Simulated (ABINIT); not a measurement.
# How slowly RPA converges: LiH2N (P-42_1m)

Wanted: RPA correlation energy of LiH2N (P-42_1m), with cost.

Program: ABINIT 10.8.3. Level of theory: LDA and many-body steps on it, plane waves. Results are calculated unless marked as measured.

Most raw output is cut from this account.

## (1) The structure

Symmetry: P-42_1m, No. 113, tetragonal system. Conventional cell: a = 3.550 Å, b = 3.550 Å, c = 4.748 Å, α = 90.00°, β = 90.00°, γ = 90.00°. Li has 4 N at 2.06 Å nearest. Nearest to H lie 1 N at 1.02 Å. Nearest to N lie 2 H at 1.02 Å and 4 Li at 2.06 Å. Farther neighbours and most contacts between anions are not listed.

The cell and positions are those that the Materials Project relaxed with its own functionals (PBE, PBE+U or r2SCAN), kept fixed.

## (2) Empty states on the mesh, 4×4×2 mesh, 196 bands

This step: ABINIT 10.8.3; DFT, LDA, plane waves, norm-conserving pseudopotentials.

The sums over transitions need many empty states on a uniform mesh; this step solves for them.

run.abi

```
acell 3*1.0 Angstrom
rprim 
  3.549629640000 0.000000000000 0.000000000000
  0.000000000000 3.549629640000 0.000000000000
  0.000000000000 0.000000000000 4.747717750000
ntypat 3
znucl 3 1 7
natom 8
typat 1 1 2 2 2 2 3 3
xred 
  0.500000000000 0.500000000000 0.000000000000
  0.000000000000 0.000000000000 0.000000000000
  0.155680380000 0.655680380000 0.640877360000
  0.344319620000 0.155680380000 0.359122640000
  0.844319620000 0.344319620000 0.640877360000
  0.655680380000 0.844319620000 0.359122640000
  0.000000000000 0.500000000000 0.780522380000
  0.500000000000 0.000000000000 0.219477620000
pp_dirpath "pseudos"
pseudos "Li.upf, H.upf, N.upf"
ecut 36
ngkpt 4 4 2
nshiftk 1
shiftk 0 0 0
kptopt 1
chksymbreak 0
irdden 1
istwfk *1
nband 196
prtvol 0
optdriver 6
gwr_task "HDIAGO"
paral_kgb 0
occopt 1
indata_prefix "in"
outdata_prefix "out"
tmpdata_prefix "tmp"
```

On the command line:

```sh
> OMP_NUM_THREADS=1 mpirun -n 4 abinit run.abi > log
```

It took 2.4 min on 4 MPI ranks of Arm Neoverse V1, shared host; peak memory 4 GiB; 9.6 min of CPU time.

Numbers from this step:

| Item | Value |
| --- | --- |
| gap | 3.308 eV |
| k of the valence top | 0, 0, 0 |
| k of the conduction bottom | 0, 0, 0 |
| least direct gap | 3.308 eV |
| k points computed | 12 |
| lowest point of the top converged band, above the valence top | 110.7059 eV |

On this mesh the gap is 3.308 eV.

The density comes from a self-consistent run that is not shown.

## (3) RPA energy: 4×4×2 mesh, 39 bands, screening to 43.5 eV

The RPA dielectric matrix is built and inverted for each q.

This step: RPA screening on LDA, plane waves, norm-conserving pseudopotentials.

run.abi, as its differences from that of step 2:

```diff
@@ -26,10 +26,15 @@
 chksymbreak 0
-irdden 1
 istwfk *1
-nband 196
-prtvol 0
-optdriver 6
-gwr_task "HDIAGO"
-paral_kgb 0
 occopt 1
+irdwfk 1
+optdriver 3
+nband 39
+ecuteps 1.6
+inclvkb 2
+awtr 1
+symchi 1
+gwcalctyp 1
+nfreqre 0
+nfreqim 8
+gwrpacorr 1
 indata_prefix "in"
```

It took 9.5 s on 4 MPI ranks; peak memory 0.61 GiB.

Numbers from this step:

* ε∞ with local fields, on this mesh, along the program's q direction: 2.832
* the same without local fields: 3.094
* plasma frequency: 21.47 eV
* plane waves in the screening matrix: 37
* RPA correlation energy: -7.484 eV

Local fields lower ε∞ by 8 %. On a Γ-centred mesh this coarse the value itself is usually too large, while a short band sum pulls it down.

## (4) RPA energy: 4×4×2 mesh, 73 bands, screening to 70.7 eV

run.abi, as its differences from that of step 3:

```diff
@@ -30,4 +30,4 @@
 optdriver 3
-nband 39
-ecuteps 1.6
+nband 73
+ecuteps 2.6
 inclvkb 2
```

It took 17 s on 4 MPI ranks; peak memory 0.76 GiB.

This step gave:

```
ε∞ with local fields, on this mesh, along the program's q direction : 2.817
the same without local fields                                       : 3.118
plasma frequency                                                    : 21.47 eV
plane waves in the screening matrix                                 : 83
RPA correlation energy                                              : -12.63 eV
```

## (5) RPA energy: 4×4×2 mesh, 125 bands, screening to 108.8 eV

run.abi, as its differences from that of step 4:

```diff
@@ -30,4 +30,4 @@
 optdriver 3
-nband 73
-ecuteps 2.6
+nband 125
+ecuteps 4
 inclvkb 2
```

Wall time 56 s (4 MPI ranks); peak memory 1.4 GiB; 3.7 min of CPU time.

Numbers from this step:

```yaml
eps_infinity_with_local_fields_on_this_mesh_along_the_program_s_q_direction: 2.802
the_same_without_local_fields: 3.123
plasma_frequency: 21.47 eV
plane_waves_in_the_screening_matrix: 149
rpa_correlation_energy: -16.81 eV
```

## (6) RPA energy: 4×4×2 mesh, 188 bands, screening to 144.2 eV

run.abi, as its differences from that of step 5:

```diff
@@ -30,4 +30,4 @@
 optdriver 3
-nband 125
-ecuteps 4
+nband 188
+ecuteps 5.3
 inclvkb 2
```

Elapsed: 1.9 min, on 4 MPI ranks; peak memory 1.8 GiB; 7.7 min of CPU time.

Numbers from this step:

* ε∞ with local fields, on this mesh, along the program's q direction: 2.790
* the same without local fields: 3.124
* plasma frequency: 21.47 eV
* plane waves in the screening matrix: 229
* RPA correlation energy: -19.64 eV

## (7) RPA energy: 4×4×2 mesh, 73 bands, screening to 136.1 eV, 4 frequencies

run.abi, as its differences from that of step 6:

```diff
@@ -30,4 +30,4 @@
 optdriver 3
-nband 188
-ecuteps 5.3
+nband 73
+ecuteps 5
 inclvkb 2
@@ -37,3 +37,3 @@
 nfreqre 0
-nfreqim 8
+nfreqim 4
 gwrpacorr 1
```

It took 33 s on 4 MPI ranks; peak memory 1.1 GiB; 2.2 min of CPU time.

This step gave:

```yaml
eps_infinity_with_local_fields_on_this_mesh_along_the_program_s_q_direction: 2.785
the_same_without_local_fields: 3.118
plasma_frequency: 21.47 eV
plane_waves_in_the_screening_matrix: 229
rpa_correlation_energy: -15.02 eV
```

## (8) The rungs together

Times are wall times on 4 MPI ranks of Arm Neoverse V1, shared host, good to a factor of about two.

```
bands  cutoff (eV)  plane waves  frequencies  E_c (eV/atom)     time
   39         43.5           37            8         -0.936    9.5 s
   73         70.7           83            8         -1.579     17 s
  125        108.8          149            8         -2.102     56 s
  188        144.2          229            8         -2.455  1.9 min
   73        136.1          229            4         -1.877     33 s
```

## (9) Outcome

- 4×4×2 mesh, 39 bands, screening to 43.5 eV: -0.936 eV/atom
- 4×4×2 mesh, 73 bands, screening to 70.7 eV: -1.579 eV/atom
- 4×4×2 mesh, 125 bands, screening to 108.8 eV: -2.102 eV/atom
- 4×4×2 mesh, 188 bands, screening to 144.2 eV: -2.455 eV/atom
- limit by the two highest rungs: -3.13 eV/atom

In words: Rows off the diagonal of bands and cutoff are checks and stay out of the ladder. The energy is still falling: −0.353 eV/atom over the last rung. A line in cutoff^(−3/2) puts the limit near -3.13 eV/atom, 27 % beyond the top rung; the pair below gives -2.68, so the estimate is rough. The value holds the valence electrons of these pseudopotentials alone, on one mesh; differences between structures converge far faster than the total.

[Paths, hosts, dates, memory and timing lines, banners, echoed tables and standing remarks are left out of the program output.]

[Logs are printed without paths, hosts, clocks, repeated set-up lines and the standing remarks that a program may print on its own settings, such as how far it seeks lower states.]

[Runs of the session that timed out or met a known fault of the program may be left out.]

[Hosts, paths, dates, database ids (printed as entryN), source tags and the programs' standing remarks are cut or masked in the printed files.]

[G0W0 gaps are taken among the corrected bands and points alone; a level outside them can change the order at an edge.]

[Where the unnamed code stands beside ABINIT at settings called matched, ABINIT's density can come from a denser mesh and the files from another edition; pairs whose starting gaps differed by over 0.03 eV were left out, so agreement reads better than it is.]
